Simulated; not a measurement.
# Magnetic state of Gd in R-3m, not its usual structure from several starts, part 2 of 2

Does Gd in R-3m, not its usual structure prefer parallel or opposed moments?

Plane-wave spin-polarised DFT; first run at PBEsol with U = 6 eV on Gd f; each input names its own settings.

So far, largest site moment (μB): step 2 (start 1: ferro +++) 7.51; step 3 (start 2: ferri +−−) 7.43; step 4 (run 3 (antiferro q=(1/2,1/2,1/2) +−+−+−)) 7.49.

This is not the structure that Gd takes at ambient pressure and room temperature (hexagonal, No. 194); it is a model or a phase of other conditions.

In doubt: couplings from runs with rigid moments are approximate, which bears on exchange couplings and what follows from them.

## (5) Start 4: antiferro q=(0,0,1/2) +−+−−+

Level of this step: PBEsol with U = 6 eV on Gd f; plane-wave spin-polarised DFT, collinear, default PAW files, self-consistent single point.

The density is converged from the given moments; the state reached depends on that start.

This order needs a doubled cell of 6 atoms.

This run holds the same structure in another cell (a 18.297 → 9.148 Å, b 17.929 → 9.148 Å, c 17.929 → 18.297 Å, α 11.7 → 23.0°, β 11.5 → 23.0°, γ 11.5 → 23.0°).

input.yaml reads:

```yaml
crystal:
  lattice:
    - [1.8248561918, 1.0535812136, 8.90239077]
    - [-1.8248561918, 1.0535812136, 8.90239077]
    - [0.0, -4.2143248542, 17.80478154]
  atoms:
    - { symbol: Gd, position: [0.0, 0.0, 0.0], spin: 7.0 }
    - { symbol: Gd, position: [0.0, 0.0, 0.5], spin: -7.0 }
    - { symbol: Gd, position: [0.2229111, 0.2229111, 0.11145555], spin: 7.0 }
    - { symbol: Gd, position: [0.2229111, 0.2229111, 0.61145555], spin: -7.0 }
    - { symbol: Gd, position: [0.7770889, 0.7770889, 0.38854445], spin: -7.0 }
    - { symbol: Gd, position: [0.7770889, 0.7770889, 0.88854445], spin: 7.0 }
magnetization:
  spin_polarized: true
kpoints:
  mp_grid: { grid: [8, 8, 4] }
hamiltonian:
  xc: pbesol
  hubbard:
    sites: [{ species: Gd, l: f, u_eff: 6.0 }]
    projectors: ortho-atomic
scf:
  occupations: { method: fermi_dirac, width: 0.05 }
  lower_state_search: "off"
checkpoint:
  write: ground.run
  compress: false
  write_wavefunctions: false
  write_every: 100000
```

Launch:

```bash
$ dft run input.yaml --threads 4 --pin off --max-ram 8192MiB --backend cpu --events-out ev --progress --plain --runs-dir out
```

Numbers of over 12 decimals in the logs are rounded to 6 here.

Log:

```text
[...]
Crystal: 6 atoms, lattice volume = 205.392 Å³
Basis set: ecut = 420 eV, 4009 PW (Γ), FFT grids on a1−a2, a2, −a1−a2+a3
Bands: 90, of which v1, the nominal top of the filled ones, is band 54 counted from 1 (53 counted from 0)
Symmetry: 4 space group operations
[...]
k-points: 78 of 256
[...]
Starting moments: Σ|m| = 42 μB on 6 of 6 sites
[...]
Per-site moments (μB) at R_I (Å): [(7.391033, 1.495113), (-7.391034, 1.495113), (7.384151, 1.495113), (-7.384151, 1.495113), (-7.384151, 1.495113), (7.384151, 1.495113)]
Free energy (F): -55366.843942 eV
[...]
Internal energy: -55366.771179 eV  (E = F + TS)
E sigma→0 (E₀):  -55366.807560 eV
Entropy (-TS):   -0.072763 eV (-12.127 meV/atom)
Fermi energy:    11.680525 eV
[...]
Occupation matrices written to <dir>
[key lines of the parts left out:]
SCF converged after 22 iterations
Magnetization: -0.0000 μB (54.0000 up, 54.0000 down)
```

Elapsed: 3.2 min, on 4 threads of Arm Neoverse N1, shared host; peak memory 2.6 GiB.

The run ends antiferromagnetic, with moments up to 7.39 μB, 13.0 meV an atom above the first run in free energy.

## (6) Order 5, typed as antiferro q=(1/2,1/2,1/2) +−−++−

This order needs a doubled cell of 6 atoms.

input.yaml, the sections that differ from step 5:

```yaml
crystal:
  lattice:
    - [3.6497123836, 2.1071624272, 17.80478154]
    - [0.0, 2.1071624272, 17.80478154]
    - [1.8248561918, -1.0535812135, 17.80478154]
  atoms:
    - { symbol: Gd, position: [0.0, 0.0, 0.0], spin: 7.0 }
    - { symbol: Gd, position: [0.5, 0.0, 0.0], spin: -7.0 }
    - { symbol: Gd, position: [0.88854445, 0.2229111, 0.2229111], spin: -7.0 }
    - { symbol: Gd, position: [0.38854445, 0.2229111, 0.2229111], spin: 7.0 }
    - { symbol: Gd, position: [0.61145555, 0.7770889, 0.7770889], spin: 7.0 }
    - { symbol: Gd, position: [0.11145555, 0.7770889, 0.7770889], spin: -7.0 }
kpoints:
  mp_grid: { grid: [4, 8, 8] }
# magnetization, hamiltonian, scf, checkpoint: as in step 5
```

Log:

```text
[...]
Crystal: 6 atoms, lattice volume = 205.392 Å³
Basis set: ecut = 420 eV, 3965 PW (Γ), FFT grids on a1−a3, a2−a3, a3
Bands: 90, of which v1, the nominal top of the filled ones, is band 54 counted from 1 (53 counted from 0)
Symmetry: 12 space group operations
[...]
k-points: 35 of 256
[...]
Starting moments: Σ|m| = 42 μB on 6 of 6 sites
[...]
Per-site moments (μB) at R_I (Å): [(7.555716, 1.495113), (-7.555716, 1.495113), (-7.468793, 1.495113), (7.468793, 1.495113), (7.468793, 1.495113), (-7.468793, 1.495113)]
Free energy (F): -55366.874131 eV
[...]
Internal energy: -55366.792840 eV  (E = F + TS)
E sigma→0 (E₀):  -55366.833485 eV
Entropy (-TS):   -0.081291 eV (-13.548 meV/atom)
Fermi energy:    11.735088 eV
[...]
Occupation matrices written to <dir>
[key lines of the parts left out:]
SCF converged after 23 iterations
Magnetization: -0.0000 μB (54.0000 up, 54.0000 down)
```

Elapsed: 72 s, on 4 threads; peak memory 1.5 GiB.

The run ends antiferromagnetic, with moments up to 7.56 μB, 7.97 meV an atom above the first run in free energy.

## (7) Run 6 (antiferro q=(0,1/2,1/2) +−+−+−)

This order needs a doubled cell of 6 atoms.

This run holds the same structure in another cell (a 18.297 → 9.148 Å, b 17.929 → 18.297 Å, β 11.5 → 20.1°, γ 11.5 → 23.0°).

input.yaml, the sections that differ from step 6:

```yaml
crystal:
  lattice:
    - [1.8248561918, 1.0535812136, 8.90239077]
    - [-3.6497123836, 2.1071624272, 17.80478154]
    - [-1.8248561918, -1.0535812135, 17.80478154]
  atoms:
    - { symbol: Gd, position: [0.0, 0.0, 0.0], spin: 7.0 }
    - { symbol: Gd, position: [0.0, 0.5, 0.0], spin: -7.0 }
    - { symbol: Gd, position: [0.2229111, 0.0, 0.2229111], spin: 7.0 }
    - { symbol: Gd, position: [0.2229111, 0.5, 0.2229111], spin: -7.0 }
    - { symbol: Gd, position: [0.7770889, 0.0, 0.7770889], spin: 7.0 }
    - { symbol: Gd, position: [0.7770889, 0.5, 0.7770889], spin: -7.0 }
kpoints:
  mp_grid: { grid: [8, 4, 8] }
# magnetization, hamiltonian, scf, checkpoint: as in step 6
```

Log:

```text
[...]
Crystal: 6 atoms, lattice volume = 205.392 Å³
Basis set: ecut = 420 eV, 4013 PW (Γ), FFT grids on a1, a2−a3, −2a1+a3
Bands: 90, of which v1, the nominal top of the filled ones, is band 54 counted from 1 (53 counted from 0)
Symmetry: 4 space group operations
[...]
k-points: 86 of 256
[...]
Starting moments: Σ|m| = 42 μB on 6 of 6 sites
[...]
Per-site moments (μB) at R_I (Å): [(7.319066, 1.495113), (-7.319066, 1.495113), (7.308186, 1.495113), (-7.308186, 1.495113), (7.308186, 1.495113), (-7.308186, 1.495113)]
Free energy (F): -55366.753791 eV
[...]
Internal energy: -55366.676660 eV  (E = F + TS)
E sigma→0 (E₀):  -55366.715226 eV
Entropy (-TS):   -0.077131 eV (-12.855 meV/atom)
Fermi energy:    11.671919 eV
[...]
Occupation matrices written to <dir>
[key lines of the parts left out:]
SCF converged after 20 iterations
Magnetization: -0.0000 μB (54.0000 up, 54.0000 down)
```

Run time: 3.3 min. Hardware: 4 threads; peak memory 2.8 GiB.

The run ends antiferromagnetic, with moments up to 7.32 μB, 28.0 meV an atom above the first run in free energy.

## (8) The states side by side

Lowest of the starts tried; no proof of the ground state. Ranking, by row:

| typed order | final state | order kept | energy over the lowest (meV an atom) | energy (meV a magnetic atom) | largest moment (μB) | net moment (μB a cell) | atoms |
| --- | --- | --- | --- | --- | --- | --- | --- |
| antiferro q=(1/2,1/2,1/2) +-+-+- | antiferromagnetic | yes | 0 | 0 | 7.488 | 0 | 6 |
| ferro +++ | ferromagnetic | yes | 5.14 | 5.14 | 7.51 | 23.44 | 3 |
| ferri +-- | ferrimagnetic | yes | 6.646 | 6.646 | 7.428 | -7.742 | 3 |
| antiferro q=(1/2,1/2,1/2) +--++- | antiferromagnetic | yes | 13.11 | 13.11 | 7.556 | 0 | 6 |
| antiferro q=(0,0,1/2) +-+--+ | antiferromagnetic | yes | 18.14 | 18.14 | 7.391 | 0 | 6 |
| antiferro q=(0,1/2,1/2) +-+-+- | antiferromagnetic | yes | 33.17 | 33.17 | 7.319 | 0 | 6 |

## (9) Check by the couplings

Couplings from a run on the lowest state (rigid moments), the nearest shells, then any above a tenth of the largest J:

| pair | distance (Å) | mean J (meV) | range within the shell (meV) |
| --- | --- | --- | --- |
| Gd–Gd | 3.62 | 1.55 | 6.7 |
| Gd–Gd | 3.65 | 5.49 | 3.7 |
| Gd–Gd | 3.67 | 4.76 | 0 |
| Gd–Gd | 5.14 | -0.670 | 0.20 |
| Gd–Gd | 5.18 | -0.436 | 0 |
| Gd–Gd | 5.95 | -0.286 | 0.44 |
| Gd–Gd | 6.26 | -1.03 | 0 |
| Gd–Gd | 6.31 | -0.129 | 0.17 |
| Gd–Gd | 7.25 | -0.804 | 0 |

With E = −Σ J e·e over ordered pairs, summed pair by pair out to 8.12 Å, the orders cost (meV a magnetic atom):

| typed order | self-consistent | from the couplings |
| --- | --- | --- |
| antiferro q=(1/2,1/2,1/2) +-+-+- | 0.0 | 0.0 |
| ferro +++ | 5.1 | 16.7 |
| ferri +-- | 6.6 | 20.0 |
| antiferro q=(1/2,1/2,1/2) +--++- | 13.1 | 34.2 |
| antiferro q=(0,0,1/2) +-+--+ | 18.1 | 60.7 |
| antiferro q=(0,1/2,1/2) +-+-+- | 33.2 | 78.2 |

## (10) Summary of results

| Property | Result |
| --- | --- |
| lowest state found | antiferromagnetic (typed antiferro q=(1/2,1/2,1/2) +−+−+−) |
| largest site moment in that state | 7.49 μB |
| net moment a cell in that state | 0 μB |
| next state | ferromagnetic, 5.14 meV a magnetic atom higher |

What this shows: Of the runs that finished, the antiferromagnetic state from the start «antiferro q=(1/2,1/2,1/2) +−+−+−» lies lowest, with moments up to 7.49 μB, 5.1 meV a magnetic atom below the next, a ferromagnetic state. The moments on Gd change by no more than 4 % between the orders, so they keep their size. The couplings rank the orders as the self-consistent runs do, but miss their sizes by more than the largest.

Caveats: Only free energies at a smearing of 0.05 eV are compared; with states at the Fermi level the differences shift at zero width. Only 6 distinct collinear end states were compared; further patterns, canted and longer-period orders are not in the ranking. The cell is a computed entry of a database, at its computed volume; whether it is the phase that this substance takes at low temperature was not checked, so the results belong to this structure alone. The program's own search for lower states was off in the run that this rests on. The 4f shell is half filled, so it carries no orbital moment to first order.

[Logs and program files are shortened in this print: banners, set-up blocks, solver, clock and traceback lines can be left out without a mark of their own.]

[Logs are printed without paths, hosts, clocks, repeated set-up lines and the standing remarks that a program may print on its own settings, such as how far it seeks lower states.]

[Hosts, paths, dates, database ids (printed as entryN), source tags and the programs' standing remarks are cut or masked in the printed files.]

[Where a cell is said to come from a database of computed structures, the database is the Materials Project.]
